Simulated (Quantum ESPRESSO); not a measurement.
# BAs: electronic free energy of the static lattice less the lowest against volume, fitted and tested on a withheld row

System: BAs, 1 B and 1 As in the cell, space group F-43m. From the study “BAs (F-43m): phonon deformation potentials, worked out”.

Method: DFT PBE, scalar-relativistic, plane waves, PseudoDojo norm-conserving pseudopotentials (Quantum ESPRESSO 7.5). Settings shared by all rows: cutoff 92 Ry, 12×12×12 k-mesh, fixed occupations, SCF threshold 1.00e-12 Ry.

Each row is one run; the cell is scaled evenly and the fractional positions agree within 0.0002.

Results; the value marked ? is withheld (times on 4 MPI ranks of Arm Neoverse V2, shared host):

| volume (Å³/atom) | electronic free energy of the static lattice less the lowest (meV/atom) | time |
| --- | --- | --- |
| 13.067 | 22.88 | 9.4 s |
| 13.485 | ? | 10 s |
| 13.902 | 0.00 | 10 s |
| 14.319 | 4.83 | 9.8 s |
| 14.736 | 18.46 | 14 s |

Q: Choose a law, fit it, and give the withheld electronic free energy of the static lattice less the lowest (volume = 13.485 Å³/atom).

**Law.** Energy against volume follows the Birch–Murnaghan form, which is a polynomial in the Eulerian strain: second order (which fixes B′ at 4), a parabola in t = (V/13.902)^(−2/3) − 1. In symbols, E = c0 + c1 t + c2 t², with electronic free energy of the static lattice less the lowest in meV/atom.

**Fit.** Least squares on 4 rows gives c0 = 0.0074005, c1 = 3.0079 and c2 = 12796.3.

| volume (Å³/atom) | t | computed | fit | computed − fit |
| --- | --- | --- | --- | --- |
| 13.067 | 0.04216 | 22.88 | 22.879 | 0.001 |
| 13.902 | 0 | 0.00 | 0.007 | -0.007 |
| 14.319 | -0.01951 | 4.83 | 4.820 | 0.010 |
| 14.736 | -0.038096 | 18.46 | 18.464 | -0.004 |

The slope vanishes at t = -1.17e-4, so the minimum lies at V = 13.902 × (1 + t)^(−3/2) = 13.9 Å³/atom. There B = V d²E/dV² = (4/9)(1 + t)² (d²E/dt²) / V = 131 GPa.

**Prediction.** At volume = 13.485 Å³/atom, t = 0.020511, so the law predicts 5.452 meV/atom. The computed value is 5.45 meV/atom, within one unit of its last digit of the prediction. The row lies between fitted rows, so this is an interpolation.

[Hosts, paths, dates, database ids (printed as entryN), source tags and the programs' standing remarks are cut or masked in the printed files.]
